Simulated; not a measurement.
## MnAu4: which magnetic order is lowest: cost of one run

PBEsol; plane-wave spin-polarised DFT, collinear, PAW, self-consistent single point; PAW set soft_1. The cell holds 10 atoms.

The cell is doubled to 10 atoms to hold this order.

The input, input.yaml:

```yaml
crystal:
  lattice:
    - [-3.2652766479, 3.2652766479, 2.0010586799]
    - [3.2652766479, -3.2652766479, 2.0010586799]
    - [6.5305532958, 6.5305532958, -4.0021173598]
  atoms:
    - { symbol: Mn, position: [0.0, 0.0, 0.0], spin: 3.5 }
    - { symbol: Mn, position: [0.0, 0.0, 0.5], spin: -3.5 }
    - { symbol: Au, position: [0.60154496, 0.79538826, 0.198466615] }
    - { symbol: Au, position: [0.60154496, 0.79538826, 0.698466615] }
    - { symbol: Au, position: [0.79538826, 0.39845504, 0.09692165] }
    - { symbol: Au, position: [0.79538826, 0.39845504, 0.59692165] }
    - { symbol: Au, position: [0.20461174, 0.60154496, 0.40307835] }
    - { symbol: Au, position: [0.20461174, 0.60154496, 0.90307835] }
    - { symbol: Au, position: [0.39845504, 0.20461174, 0.301533385] }
    - { symbol: Au, position: [0.39845504, 0.20461174, 0.801533385] }
magnetization:
  spin_polarized: true
kpoints:
  mp_grid: { grid: [12, 12, 6] }
hamiltonian:
  xc: pbesol
  pseudopotentials: { kind: paw, paw: { folder: soft_1 }, xc_functional: pbe }
scf:
  occupations: { method: fermi_dirac, width: 0.1 }
  lower_state_search: "off"
checkpoint:
  write: ground.run
  compress: false
  write_wavefunctions: false
  write_every: 100000
```

Run with:

```bash
> dft run input.yaml --threads 4 --pin off --max-ram 8192MiB --backend cpu --events-out ev --progress --plain --runs-dir out
```

The cutoff in use is 420 eV. For reference, a run of the same kind (5 atoms, 242 k-points, 57 bands, 1,671 plane waves and two spins; 15 SCF cycles) took 48 s and 1.5 GiB on the same hardware.

What time and memory should one allow on 4 threads of Arm Neoverse V1, shared host?

A cutoff of 420 eV is a sphere of radius 10.5 Å⁻¹, so a cell of 171 Å³ holds about V·G³/6π² = 3,336 plane waves. Symmetry cuts the 12×12×6 mesh from 864 to 242 points. The run has 242 k-points, 114 bands, 3,339 plane waves and two spins. Taking the work of a cycle as k-points × spins × bands × plane waves, that is 4 times the reference, or 3.2 min at the reference's 15 cycles. The run needed 14 SCF cycles, which makes it about 3 min. One copy of the wavefunctions takes 2.7 GiB at 16 bytes a coefficient, against 0.69 GiB in the reference; grids, projectors and work arrays come on top. Measured: about 98 s, with a peak of 4.4 GiB. The run was quicker than this simple count says.

[Logs and program files are shortened in this print: banners, set-up blocks, solver, clock and traceback lines can be left out without a mark of their own.]

[Logs are printed without paths, hosts, clocks, repeated set-up lines and the standing remarks that a program may print on its own settings, such as how far it seeks lower states.]

[Hosts, paths, dates, database ids (printed as entryN), source tags and the programs' standing remarks are cut or masked in the printed files.]

[Where a cell is said to come from a database of computed structures, the database is the Materials Project.]
